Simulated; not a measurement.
# Calculated records

## Magnetic state of hypothetical Gd2AsSe2 from several starts

The structure is tetragonal, space group I4/mmm (No. 139). Conventional cell: a = 4.119 Å, b = 4.119 Å, c = 14.792 Å, α = 90.00°, β = 90.00°, γ = 90.00°. Gd has 4 Se at 2.91 Å and 1 Gd at 3.28 Å and 4 As at 3.34 Å nearest. As has 8 Gd at 3.34 Å nearest. Nearest to Se lie 4 Gd at 2.91 Å and 4 Se at 2.91 Å. Farther neighbours and most contacts between anions are not listed.

```xyz
5
Lattice="-2.0596 2.0596 7.3960 2.0596 -2.0596 7.3960 2.0596 2.0596 -7.3960" Properties=species:S:1:pos:R:3 pbc="T T T"
Gd    0.0000    0.0000    9.0356
Gd    0.0000    0.0000    5.7565
As    0.0000    0.0000    0.0000
Se    0.0000    2.0596    3.6980
Se    2.0596    0.0000    3.6980
```

```
method                            : PBE with U = 4.8 eV on Gd f; plane-wave spin-polarised DFT, collinear, default PAW files, self-consistent single point (and 3 further levels or steps)
program                           : unnamed code
settings of one run               : cutoff 420 eV, 10×10×10 k-mesh, Fermi-Dirac occupations, smearing width 0.02 eV, start orbitals atoms
cost                              : 7 runs, 30 min in all on 2 threads of Arm Neoverse V1, shared host (the runs of this entry)
notes                             : The structure was built from a prototype and need not be the compound’s stable phase. In doubt: couplings from runs with rigid moments are approximate, which bears on exchange couplings and what follows from them; warnings of the run leave room for a lower electronic state (in some of the runs), so energies may not be the lowest and differences between runs may mislead. The run is spin-polarised, with a total moment of 14.31 μB a cell. The program’s warnings: filled band counts differ across k points. Functional: PBE with U = 4.8 eV on Gd f. The 4f shell is half filled, so it carries no orbital moment to first order. A coupling run on the lowest state with moments reads a negative rotation (-12 meV a cell at q = (0.00, 0.00, 0.30) of its cell, a point of a coarse mesh), so another order, collinear or not, may lie lower; for orders in the ranking the self-consistent energies outweigh this reading.
lowest state found                : ferromagnetic (initial ferro ++)
largest site moment in that state : 7.10 μB
net moment a cell in that state   : 14.3 μB
next state                        : antiferromagnetic, 21.4 meV a magnetic atom higher
```

Of the runs that finished, the ferromagnetic state from the start «ferro ++» lies lowest, with moments up to 7.10 μB, 21 meV a magnetic atom below the next, an antiferromagnetic state. The moments on Gd change by no more than 1 % between the orders, so they keep their size.

[Logs and program files are shortened in this print: banners, set-up blocks, solver, clock and traceback lines can be left out without a mark of their own.]

[Logs are printed without paths, hosts, clocks, repeated set-up lines and the standing remarks that a program may print on its own settings, such as how far it seeks lower states.]

[Hosts, paths, dates, database ids (printed as entryN), source tags and the programs' standing remarks are cut or masked in the printed files.]

[Where a cell is said to come from a database of computed structures, the database is the Materials Project.]
